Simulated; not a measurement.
## Re (P6_3/mmc, 2 atoms in the cell): stress along the axis against strain, fitted and tested on a withheld row

System: Re (P6_3/mmc, 2 atoms in the cell), 2 Re in the cell. From the study “Re (P6_3/mmc, 2 atoms in the cell): modes against uniaxial strain along c”.

Method: DFT PBEsol, scalar-relativistic, plane waves, PAW; PAW set soft_1. Settings shared by all rows: cutoff 420 eV. Spin-orbit coupling is left out, which can matter for the heavy elements here. The PAW files were made for PBE; the program adapts parts of them to the functional of the run, but their partial waves stay those of PBE, an approximation that was not tested in this session. Only the zone centre was solved, so an instability at another wavevector cannot show here.

Stress is positive in compression; energies are extrapolated to zero smearing, and E0 is that at rest; the edges not held and the atoms are relaxed in each cell; all runs use 18×18×12 k points and Methfessel-Paxton smearing of 0.2 eV.

The table, with one value held back:

| strain (%) | stress along the axis (GPa) |
| --- | --- |
| -4 | ? |
| -3 | 18.18 |
| -2 | 12.06 |
| -1 | 5.99 |
| 0 | 0.00 |
| 1 | -5.79 |
| 2 | -11.62 |
| 3 | -17.23 |
| 4 | -22.39 |

Fit the rows given and predict the stress along the axis at strain = -4 %.

**Law.** Hooke's law makes the stress proportional to the strain at first, and higher-order elasticity bends the line, so a cubic is fitted; stress is positive in compression. In symbols, σ = c0 + c1 x + c2 x² + c3 x³, x in %, with stress along the axis in GPa.

**Fit.** Least squares on 8 rows gives c0 = 0.012965, c1 = -5.9553, c2 = 0.054924 and c3 = 0.0078283.

| strain (%) | computed | fit | computed − fit |
| --- | --- | --- | --- |
| -3 | 18.18 | 18.162 | 0.018 |
| -2 | 12.06 | 12.081 | -0.021 |
| -1 | 5.99 | 6.015 | -0.025 |
| 0 | 0.00 | 0.013 | -0.013 |
| 1 | -5.79 | -5.880 | 0.090 |
| 2 | -11.62 | -11.615 | -0.005 |
| 3 | -17.23 | -17.147 | -0.083 |
| 4 | -22.39 | -22.428 | 0.038 |

The slope at zero strain gives a Young’s modulus of −100 c1 = 596 GPa along c.

**Prediction.** At strain = -4 % the law predicts 24.212 GPa. The computed value is 24.67 GPa, 0.458 above the prediction (1.9 % of it). The row lies beyond the fitted rows, so this is an extrapolation. The miss is 9.7 times the rms residual of the fit, 0.047.

Measured cost of this study's runs, whether or not they are used above (PBEsol, Re, 2 atoms, cutoff 420 eV), all on 4 threads of Intel Xeon at 2.50GHz (Skylake/Cascade Lake), shared host:

| run | k-mesh | runs | wall time |
| --- | --- | --- | --- |
| cell relaxation | 18×18×10 | 1 | 19 s |
| cell relaxation | 18×18×12 | 9 | 16 to 57 s each |
| DFPT phonons | 18×18×12 | 9 | 47 to 64 s each |

[Hosts, paths, dates, database ids (printed as entryN), source tags and the programs' standing remarks are cut or masked in the printed files.]
